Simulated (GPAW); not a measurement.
# Cost against accuracy in the optics of TiPbS3 (model structure)

How far do the settings move the optical read-outs of TiPbS3 (model structure)? The cell was made here by substitution or stacking, whether or not such a phase is known. It was built so: All O replaced by S and Zr replaced by Ti in the Pm-3m structure of ZrPbO3. The cell given below was relaxed beforehand with the unnamed code.

Method: DFT, RPBE, plane-wave PAW (GPAW data sets), scalar-relativistic, RPA, optical limit, in GPAW 26.7.0.

## 1. The starting structure

It takes space group Pm-3m (No. 221, cubic). The conventional cell has a = 4.824 Å, b = 4.824 Å, c = 4.824 Å, α = 90.00°, β = 90.00°, γ = 90.00°. Nearest to Pb lie 12 S at 3.41 Å. Nearest to Ti lie 6 S at 2.41 Å. Nearest to S lie 2 Ti at 2.41 Å. All O replaced by S and Zr replaced by Ti in the Pm-3m structure of ZrPbO3. Farther neighbours and most contacts between anions are not listed.

## 2. Ground state

The self-consistent density comes first; it also tells whether there is a gap, which decides the occupations and the need for a Drude term.

This step: DFT, RPBE, plane-wave PAW (GPAW data sets), scalar-relativistic, ground state (GPAW 26.7.0).

gs.py reads:

```python
from ase import Atoms
from ase.dft.bandgap import bandgap
from gpaw import GPAW, PW, FermiDirac

atoms = Atoms(['Pb', 'Ti', 'S', 'S', 'S'],
              cell=[[4.82359697, 0.00000000, 0.00000000],
                    [0.00000000, 4.82359697, 0.00000000],
                    [0.00000000, 0.00000000, 4.82359697]],
              scaled_positions=[[0.50000000, 0.50000000, 0.50000000],
                                [1.00000000, 0.00000000, 0.00000000],
                                [1.00000000, 0.50000000, 1.00000000],
                                [1.00000000, 1.00000000, 0.50000000],
                                [0.50000000, 1.00000000, 1.00000000]],
              pbc=[True, True, True])
atoms.calc = GPAW(mode=PW(500), xc='RPBE', kpts={'size': (5, 5, 5), 'gamma': True},
                  occupations=FermiDirac(0.05), maxiter=150, txt='gs.txt')
print('energy (eV)', atoms.get_potential_energy())
print('Fermi level (eV)', atoms.calc.get_fermi_level())
print('valence electrons', atoms.calc.get_number_of_electrons())
print('gap (eV)', bandgap(atoms.calc, output=None)[0])
print('direct gap (eV)', bandgap(atoms.calc, direct=True, output=None)[0])
atoms.calc.write('gs.gpw')
```

Launch:

```bash
> OMP_NUM_THREADS=1 python gs.py
```

Numbers of over 12 decimals in the logs are rounded to 6 here.

What it wrote:

```text
__  _  _
 | _ |_)|_||  |
 |__||  | ||/\| - 26.7.0

Versions:
  Python: 3.12.14
  ASE:    3.29.0
  Numpy:  2.5.5
  Scipy:  1.18.1
  Libxc:  7.0.0

Input parameters:
  mode=PW(ecut=500.0),
  kpts=MonkhorstPack(size=(5, 5, 5), gamma=True),
  maxiter=150,
  occupations=Occupations(name='fermi-dirac', width=0.05, fixmagmom=False),
  xc=XC(name='RPBE')

Diagonalizing LCAO Hamiltonian
Converting LCAO to pw mode
[...]
| band index |      eig [eV] | occ [0-2] |
|          0 |       -52.017 |     2.000 |
|        ... |               |           |
|         17 |         4.726 |     2.000 |
|         18 |         4.726 |     2.000 |
[...]
|         29 |         9.838 |     0.000 |
|         30 |        11.793 |     0.000 |

No gap
No difference between direct/indirect transitions

--- standard output ---
energy (eV) -24.755213
Fermi level (eV) 5.943664
valence electrons 44.0
gap (eV) 0.0
direct gap (eV) 0.0
[key lines of the parts left out:]
Converged in 11 steps
Free energy:     -24.767428
dipole moment: (-46.381926, -46.381926, -46.381926)  # |e|*Ang
```

It took 16 s on 1 thread of Arm Neoverse V2, shared host; peak memory 0.17 GiB.

This step gave:

```
energy       : -24.76 eV
Fermi energy : 5.944 eV
electrons    : 44
```

There are states at the Fermi level within the smearing, so the occupations stay smeared and the carriers get a Drude term.

## 3. Bands for the response

The response needs many more empty bands than the density does.

This step: DFT, RPBE, plane-wave PAW (GPAW data sets), scalar-relativistic, bands at fixed density (GPAW 26.7.0).

nscf.py reads:

```python
from ase.dft.bandgap import bandgap
from gpaw import GPAW, FermiDirac

calc = GPAW('gs.gpw').fixed_density(kpts={'size': (8, 8, 8), 'gamma': True}, nbands=57, convergence={'bands': 51},
                                    occupations=FermiDirac(0.05), txt='nscf.txt')
print('gap (eV)', bandgap(calc, output=None)[0])
print('direct gap (eV)', bandgap(calc, direct=True, output=None)[0])
calc.write('full.gpw', mode='all')
```

Launch:

```bash
> OMP_NUM_THREADS=1 python nscf.py
```

What it wrote:

```text
Diagonalizing LCAO Hamiltonian
Converting LCAO to pw mode
convergence criteria:
- Maximum integral of absolute [eigenst]ate change: 4e-08 eV^2 / valence electron
maximum number of iterations: 150

SCF iterations
|iter     |      energy | eigst |  dens |
|iter:   1||             | +3.03 |       |
|iter:   2||             | +1.87 |       |
|iter:   3||             | +1.04 |       |
[...]
|iter:  14||             | -6.60 |       |
|iter:  15||             | -7.10 |       |
|iter:  16||             | -7.53c|       |
SCF steps: 16
  __  _  _
 | _ |_)|_||  |
 |__||  | ||/\| - 26.7.0

Versions:
  Python: 3.12.14
  ASE:    3.29.0
  Numpy:  2.5.5
  Scipy:  1.18.1
  Libxc:  7.0.0

Input parameters:
  mode=PW(ecut=500.0),
  convergence={'bands': 51},
  gpts=array([25, 25, 25]),
  kpts=MonkhorstPack(size=(8, 8, 8), gamma=True),
  maxiter=150,
  nbands=57,
  occupations=Occupations(name='fermi-dirac', width=0.05, fixmagmom=False),
  parallel={},
  xc=XC(name='RPBE')

--- standard output ---
gap (eV) 0.0
direct gap (eV) 0.0
```

The job ended after 1.9 min (1 thread; peak memory 0.29 GiB).

## 4. Dielectric function, RPA

Transitions between filled and empty bands, summed over the zone, give the optical response, so mesh, band count and broadening shape it.

The induced potential is part of this response.

This step: DFT, RPBE, plane-wave PAW (GPAW data sets), scalar-relativistic, RPA, optical limit (GPAW 26.7.0).

df.py reads:

```python
from gpaw.response.df import DielectricFunction

df = DielectricFunction('full.gpw', frequencies={'type': 'nonlinear', 'domega0': 0.03, 'omega2': 8},
                        ecut=30,
                        eta=0.05,
                        nbands=51,
                        rate=0.1,
                        txt='df.txt')
for direction in ['x']:
    df.get_dielectric_function(xc='RPA', direction=direction, filename=f'df_{direction}.csv')
```

Launch:

```bash
> OMP_NUM_THREADS=1 python df.py
```

What it wrote:

```text
Using integrator: PointIntegrator
NonLinearFrequencyDescriptor(from 0.000 to 76.487 eV, 515 points)
Nonperiodic BCs:  [False False False]
Using integrator: PointIntegrator
NonLinearFrequencyDescriptor(from 0.000 to 76.487 eV, 515 points)
Nonperiodic BCs:  [False False False]
Using integrator: PointIntegrator

Calculating chi0 body with:
    Ground state adapter containing:
    Number of spins: 1
    Number of kpoints: 512
    Number of irreducible kpoints: 35
    Number of completely occupied states: 19
    Number of partially occupied states: 25

[...]
Integral kind: spectral function wings

Calculating drude chi0 with:
    Number of frequency points:515
    Plasma frequency decay rate: 0.1 eV

    Ground state adapter containing:
    Number of spins: 1
    Number of kpoints: 512
    Number of irreducible kpoints: 35
    Number of completely occupied states: 19
    Number of partially occupied states: 25

Symmetries of q_c:
    Direct symmetries (Uq -> q): 48
    Indirect symmetries (TUq -> q): 0
In total 48 allowed symmetries.

35 groups of equivalent kpoints. 93.1640625% reduction.

Integral kind: intraband
Plasma frequency:
[[1.78+0.j 0.  -0.j 0.  +0.j]
 [0.  -0.j 1.78+0.j 0.  +0.j]
 [0.  +0.j 0.  +0.j 1.78+0.j]]
```

It took 18 s on 1 thread; peak memory 0.33 GiB.

The Im ε, E ∥ x has structure finer than the step of the table below, so its rows give means over 0.5 eV, whole bins alone (the curve runs from 0.305 to 15.0 eV). Peaks (eV: height): 0.75: 16.3, 1.56: 34.8, 2.02: 27.2, 2.59: 13.3, 3.51: 11.5.

Sum at mesh points, not converged in k. Im ε, E ∥ x against photon energy; means over each step:

| photon energy (eV) | Im ε, E ∥ x |
| --- | --- |
| 1.0 | 7.75 |
| 1.5 | 25.9 |
| 2.0 | 17.3 |
| 2.5 | 10.4 |
| 3.0 | 8.63 |
| 3.5 | 9.20 |
| 4.0 | 8.67 |
| 4.5 | 8.62 |
| 5.0 | 7.71 |
| 5.5 | 4.93 |
| 6.0 | 2.68 |
| 6.5 | 2.04 |
| 7.0 | 1.79 |
| 7.5 | 2.74 |
| 8.0 | 3.34 |
| 8.5 | 2.26 |
| 9.0 | 2.07 |
| 9.5 | 2.22 |
| 10.0 | 2.12 |
| 10.5 | 1.94 |
| 11.0 | 2.07 |
| 11.5 | 2.07 |
| 12.0 | 1.94 |
| 12.5 | 2.32 |
| 13.0 | 1.62 |
| 13.5 | 1.11 |
| 14.0 | 1.05 |
| 14.5 | 0.820 |

## 5. Broadening, 0.02 eV

The broadening is typed; it stands in for lifetimes and for the finite mesh, and it sets peak heights.

Edit df.py of step 4 so:

```diff
@@ -4,3 +4,3 @@
                         ecut=30,
-                        eta=0.05,
+                        eta=0.02,
                         nbands=51,
```

Launch:

```bash
> OMP_NUM_THREADS=1 python df.py
```

What it wrote:

```text
Using integrator: PointIntegrator
NonLinearFrequencyDescriptor(from 0.000 to 76.487 eV, 515 points)
Nonperiodic BCs:  [False False False]
Using integrator: PointIntegrator
NonLinearFrequencyDescriptor(from 0.000 to 76.487 eV, 515 points)
Nonperiodic BCs:  [False False False]
Using integrator: PointIntegrator

Calculating chi0 body with:
    Ground state adapter containing:
    Number of spins: 1
    Number of kpoints: 512
    Number of irreducible kpoints: 35
    Number of completely occupied states: 19
    Number of partially occupied states: 25

[...]
Integral kind: spectral function wings

Calculating drude chi0 with:
    Number of frequency points:515
    Plasma frequency decay rate: 0.1 eV

    Ground state adapter containing:
    Number of spins: 1
    Number of kpoints: 512
    Number of irreducible kpoints: 35
    Number of completely occupied states: 19
    Number of partially occupied states: 25

Symmetries of q_c:
    Direct symmetries (Uq -> q): 48
    Indirect symmetries (TUq -> q): 0
In total 48 allowed symmetries.

35 groups of equivalent kpoints. 93.1640625% reduction.

Integral kind: intraband
Plasma frequency:
[[1.78+0.j 0.  -0.j 0.  +0.j]
 [0.  -0.j 1.78+0.j 0.  +0.j]
 [0.  +0.j 0.  +0.j 1.78+0.j]]
```

Elapsed: 18 s, on 1 thread; peak memory 0.33 GiB.

The Im ε has structure finer than the step of the table below, so its rows give means over 0.5 eV, whole bins alone (the curve runs from 0.305 to 15.0 eV). Peaks (eV: height): base run 0.75: 16.3, 1.56: 34.8, 2.02: 27.2, 2.59: 13.3, 3.51: 11.5; broadening, 0.02 eV 0.75: 23.6, 1.38: 40.0, 1.56: 46.5, 2.02: 35.9, 2.59: 15.3, 3.51: 13.3.

The runs together. Im ε against photon energy; means over each step:

| photon energy (eV) | base run | broadening, 0.02 eV |
| --- | --- | --- |
| 1.0 | 7.75 | 6.93 |
| 1.5 | 25.9 | 28.0 |
| 2.0 | 17.3 | 17.5 |
| 2.5 | 10.4 | 10.3 |
| 3.0 | 8.63 | 8.50 |
| 3.5 | 9.20 | 9.27 |
| 4.0 | 8.67 | 8.67 |
| 4.5 | 8.62 | 8.76 |
| 5.0 | 7.71 | 7.83 |
| 5.5 | 4.93 | 4.96 |
| 6.0 | 2.68 | 2.58 |
| 6.5 | 2.04 | 2.01 |
| 7.0 | 1.79 | 1.71 |
| 7.5 | 2.74 | 2.70 |
| 8.0 | 3.34 | 3.44 |
| 8.5 | 2.26 | 2.23 |
| 9.0 | 2.07 | 2.05 |
| 9.5 | 2.22 | 2.23 |
| 10.0 | 2.12 | 2.12 |
| 10.5 | 1.94 | 1.92 |
| 11.0 | 2.07 | 2.08 |
| 11.5 | 2.07 | 2.07 |
| 12.0 | 1.94 | 1.92 |
| 12.5 | 2.32 | 2.38 |
| 13.0 | 1.62 | 1.63 |
| 13.5 | 1.11 | 1.08 |
| 14.0 | 1.05 | 1.05 |
| 14.5 | 0.820 | 0.807 |

## 6. One more variant

In this try the input is made faulty on purpose, to show what that does.

This step: DFT, RPBE, plane-wave PAW (GPAW data sets), scalar-relativistic, linear-response TDDFT with the alda2 kernel, optical limit (GPAW 26.7.0).

df.py reads:

```python
from gpaw.response.df import DielectricFunction

df = DielectricFunction('full.gpw', frequencies={'type': 'nonlinear', 'domega0': 0.03, 'omega2': 8},
                        ecut=30,
                        eta=0.05,
                        nbands=51,
                        rate=0.1,
                        txt='df.txt')
for direction in ['x']:
    df.get_dielectric_function(xc='ALDA2', direction=direction, filename=f'df_{direction}.csv')
```

Launch:

```bash
> OMP_NUM_THREADS=1 python df.py
```

What it wrote:

```text
Using integrator: PointIntegrator
NonLinearFrequencyDescriptor(from 0.000 to 76.487 eV, 515 points)
Nonperiodic BCs:  [False False False]
Using integrator: PointIntegrator
NonLinearFrequencyDescriptor(from 0.000 to 76.487 eV, 515 points)
Nonperiodic BCs:  [False False False]
Using integrator: PointIntegrator

Calculating chi0 body with:
    Ground state adapter containing:
    Number of spins: 1
    Number of kpoints: 512
    Number of irreducible kpoints: 35
    Number of completely occupied states: 19
    Number of partially occupied states: 25

    Linear response parametrization:
    q_c: [0.0, 0.0, 0.0]
    Number of frequency points: 515
    Planewave cutoff: 30.0
    Number of bands: 51
    Number of planewaves: 33
    Broadening (eta): 0.05

Integrating chi0 body.

Symmetries of q_c:
    Direct symmetries (Uq -> q): 48
    Indirect symmetries (TUq -> q): 0
In total 48 allowed symmetries.

35 groups of equivalent kpoints. 93.1640625% reduction.

Integral kind: spectral function

Calculating chi0 optical extensions with:
    Ground state adapter containing:
    Number of spins: 1
    Number of kpoints: 512
    Number of irreducible kpoints: 35
    Number of completely occupied states: 19
    Number of partially occupied states: 25

    Linear response parametrization:
    Number of frequency points: 515
    Planewave cutoff: 30.0
    Number of bands: 51
    Number of planewaves: 33
    Broadening (eta): 0.05
Integrating chi0 head and wings.

Symmetries of q_c:
    Direct symmetries (Uq -> q): 48
    Indirect symmetries (TUq -> q): 0
In total 48 allowed symmetries.

35 groups of equivalent kpoints. 93.1640625% reduction.

Integral kind: spectral function wings

Calculating drude chi0 with:
    Number of frequency points:515
    Plasma frequency decay rate: 0.1 eV

    Ground state adapter containing:
    Number of spins: 1
    Number of kpoints: 512
    Number of irreducible kpoints: 35
    Number of completely occupied states: 19
    Number of partially occupied states: 25

Symmetries of q_c:
    Direct symmetries (Uq -> q): 48
    Indirect symmetries (TUq -> q): 0
In total 48 allowed symmetries.

35 groups of equivalent kpoints. 93.1640625% reduction.

Integral kind: intraband
Plasma frequency:
[[1.78+0.j 0.  -0.j 0.  +0.j]
 [0.  -0.j 1.78+0.j 0.  +0.j]
 [0.  +0.j 0.  +0.j 1.78+0.j]]

--- standard output ---
[traceback left out]
AssertionError
```

Wall time 18 s (1 thread); peak memory 0.33 GiB.

The run ended with an error.

The fault put into the input: a kernel that the program lacks.

The cure is a kernel that the program knows, such as RPA or ALDA.

## 7. Tetrahedron sum

Tetrahedron integration interpolates energies linearly between mesh points.

This step: DFT, RPBE, plane-wave PAW (GPAW data sets), scalar-relativistic, RPA, optical limit (GPAW 26.7.0).

Edit df.py of step 6 so:

```diff
@@ -6,2 +6,3 @@
                         nbands=51,
+                        integrationmode='tetrahedron integration',
                         rate=0.1,
@@ -9,2 +10,2 @@
 for direction in ['x']:
-    df.get_dielectric_function(xc='ALDA2', direction=direction, filename=f'df_{direction}.csv')
+    df.get_dielectric_function(xc='RPA', direction=direction, filename=f'df_{direction}.csv')
```

Launch:

```bash
> OMP_NUM_THREADS=1 python df.py
```

What it wrote:

```text
Using integrator: TetrahedronIntegrator
NonLinearFrequencyDescriptor(from 0.000 to 76.487 eV, 515 points)
Nonperiodic BCs:  [False False False]
Using integrator: TetrahedronIntegrator
NonLinearFrequencyDescriptor(from 0.000 to 76.487 eV, 515 points)
Nonperiodic BCs:  [False False False]
Using integrator: TetrahedronIntegrator

Calculating chi0 body with:
    Ground state adapter containing:
    Number of spins: 1
    Number of kpoints: 512
    Number of irreducible kpoints: 35
    Number of completely occupied states: 19
    Number of partially occupied states: 25

[...]
In total 48 allowed symmetries.

35 groups of equivalent kpoints. 93.1640625% reduction.

Calculating drude chi0 with:
    Number of frequency points:515
    Plasma frequency decay rate: 0.1 eV

    Ground state adapter containing:
    Number of spins: 1
    Number of kpoints: 512
    Number of irreducible kpoints: 35
    Number of completely occupied states: 19
    Number of partially occupied states: 25

Symmetries of q_c:
    Direct symmetries (Uq -> q): 48
    Indirect symmetries (TUq -> q): 0
In total 48 allowed symmetries.

35 groups of equivalent kpoints. 93.1640625% reduction.

Plasma frequency:
[[1.38+0.j 0.  +0.j 0.  +0.j]
 [0.  +0.j 1.38+0.j 0.  +0.j]
 [0.  +0.j 0.  +0.j 1.38+0.j]]
```

The job ended after 21 s (1 thread; peak memory 0.34 GiB).

The tetrahedron sum gives smoother curves; where it departs from the point sum, at least one of the two isn't converged on this mesh.

The Im ε has structure finer than the step of the table below, so its rows give means over 0.5 eV, whole bins alone (the curve runs from 0.305 to 15.0 eV). Peaks (eV: height): base run 0.75: 16.3, 1.56: 34.8, 2.02: 27.2, 2.59: 13.3, 3.51: 11.5; tetrahedron sum 1.45: 28.5.

The runs together. The Im ε by photon energy; means over each step:

| photon energy (eV) | base run | tetrahedron sum |
| --- | --- | --- |
| 1.0 | 7.75 | 9.73 |
| 1.5 | 25.9 | 25.8 |
| 2.0 | 17.3 | 18.9 |
| 2.5 | 10.4 | 12.5 |
| 3.0 | 8.63 | 9.59 |
| 3.5 | 9.20 | 8.56 |
| 4.0 | 8.67 | 8.60 |
| 4.5 | 8.62 | 8.61 |
| 5.0 | 7.71 | 7.09 |
| 5.5 | 4.93 | 5.45 |
| 6.0 | 2.68 | 2.91 |
| 6.5 | 2.04 | 1.97 |
| 7.0 | 1.79 | 1.68 |
| 7.5 | 2.74 | 2.68 |
| 8.0 | 3.34 | 3.34 |
| 8.5 | 2.26 | 2.62 |
| 9.0 | 2.07 | 2.00 |
| 9.5 | 2.22 | 2.38 |
| 10.0 | 2.12 | 2.11 |
| 10.5 | 1.94 | 2.05 |
| 11.0 | 2.07 | 2.09 |
| 11.5 | 2.07 | 1.99 |
| 12.0 | 1.94 | 2.14 |
| 12.5 | 2.32 | 2.39 |
| 13.0 | 1.62 | 1.50 |
| 13.5 | 1.11 | 1.13 |
| 14.0 | 1.05 | 1.01 |
| 14.5 | 0.820 | 0.864 |

## 8. Carrier damping, 0.4 eV

The Drude term's damping is changed.

Edit df.py of step 7 so:

```diff
@@ -6,4 +6,3 @@
                         nbands=51,
-                        integrationmode='tetrahedron integration',
-                        rate=0.1,
+                        rate=0.4,
                         txt='df.txt')
```

Launch:

```bash
> OMP_NUM_THREADS=1 python df.py
```

What it wrote:

```text
Using integrator: PointIntegrator
NonLinearFrequencyDescriptor(from 0.000 to 76.487 eV, 515 points)
Nonperiodic BCs:  [False False False]
Using integrator: PointIntegrator
NonLinearFrequencyDescriptor(from 0.000 to 76.487 eV, 515 points)
Nonperiodic BCs:  [False False False]
Using integrator: PointIntegrator

Calculating chi0 body with:
    Ground state adapter containing:
    Number of spins: 1
    Number of kpoints: 512
    Number of irreducible kpoints: 35
    Number of completely occupied states: 19
    Number of partially occupied states: 25

[...]
Integral kind: spectral function wings

Calculating drude chi0 with:
    Number of frequency points:515
    Plasma frequency decay rate: 0.4 eV

    Ground state adapter containing:
    Number of spins: 1
    Number of kpoints: 512
    Number of irreducible kpoints: 35
    Number of completely occupied states: 19
    Number of partially occupied states: 25

Symmetries of q_c:
    Direct symmetries (Uq -> q): 48
    Indirect symmetries (TUq -> q): 0
In total 48 allowed symmetries.

35 groups of equivalent kpoints. 93.1640625% reduction.

Integral kind: intraband
Plasma frequency:
[[1.78+0.j 0.  -0.j 0.  +0.j]
 [0.  -0.j 1.78+0.j 0.  +0.j]
 [0.  +0.j 0.  +0.j 1.78+0.j]]
```

The job ended after 18 s (1 thread; peak memory 0.33 GiB).

The runs together. The Im ε by photon energy; read off at these points:

| photon energy (eV) | base run | carrier damping, 0.4 eV |
| --- | --- | --- |
| 0.50 | 6.38 | - |
| 0.75 | 16.2 | - |
| 1.00 | 3.65 | - |
| 1.38 | 29.9 | 30.5 |
| 1.50 | 27.8 | 28.2 |
| 2.00 | 27.0 | 27.2 |
| 2.50 | 10.7 | 10.8 |
| 2.59 | 13.3 | 13.4 |
| 3.00 | 8.85 | 8.92 |
| 3.50 | 11.3 | 11.4 |
| 4.00 | 9.51 | 9.54 |
| 4.50 | 9.20 | 9.22 |
| 5.00 | 8.26 | 8.27 |
| 5.50 | 4.44 | 4.45 |
| 6.00 | 2.41 | 2.41 |
| 6.50 | 1.75 | 1.75 |
| 7.00 | 1.49 | 1.49 |
| 7.50 | 2.58 | 2.58 |
| 8.00 | 3.47 | 3.47 |
| 8.50 | 2.15 | 2.15 |
| 9.00 | 1.63 | 1.64 |
| 9.50 | 1.99 | 1.99 |
| 10.00 | 1.87 | 1.88 |
| 10.50 | 1.88 | 1.88 |
| 11.00 | 1.95 | 1.95 |
| 11.50 | 2.18 | 2.18 |
| 12.00 | 1.85 | 1.86 |
| 12.50 | 2.59 | 2.59 |
| 13.00 | 1.55 | 1.55 |
| 13.50 | 1.05 | 1.05 |
| 14.00 | 1.06 | 1.06 |
| 14.50 | 0.771 | 0.772 |

## 9. Summary of results

In words: The carriers' damping of 0.1 eV is typed, not computed; it shapes the response at the lowest energies. The run has no spin polarisation; magnetic order or correlation, untested here, could change the spectrum. Spin-orbit coupling is left out although heavy atoms are present. In this version of GPAW the matrix elements of the optical limit are incomplete, which can lower ε − 1 by up to a tenth where first-row anions or d states rule, and shift it by more in d metals. GPAW's carrier term has the form −ωp²/(ω + i·rate)², which damps like twice the rate and fails at low energy, so the curves leave the lowest energies out. In the base run the sum runs over mesh points 0.16 Å⁻¹ apart with no interpolation, so peaks are partly noise of the mesh, and the Drude plasma energy, a sum over the Fermi surface, isn't converged.

[Machine, clock and banner lines and Python warnings are left out of the logs.]

[Logs are printed without paths, hosts, clocks, repeated set-up lines and the standing remarks that a program may print on its own settings, such as how far it seeks lower states.]

[Hosts, paths, dates, database ids (printed as entryN), source tags and the programs' standing remarks are cut or masked in the printed files.]
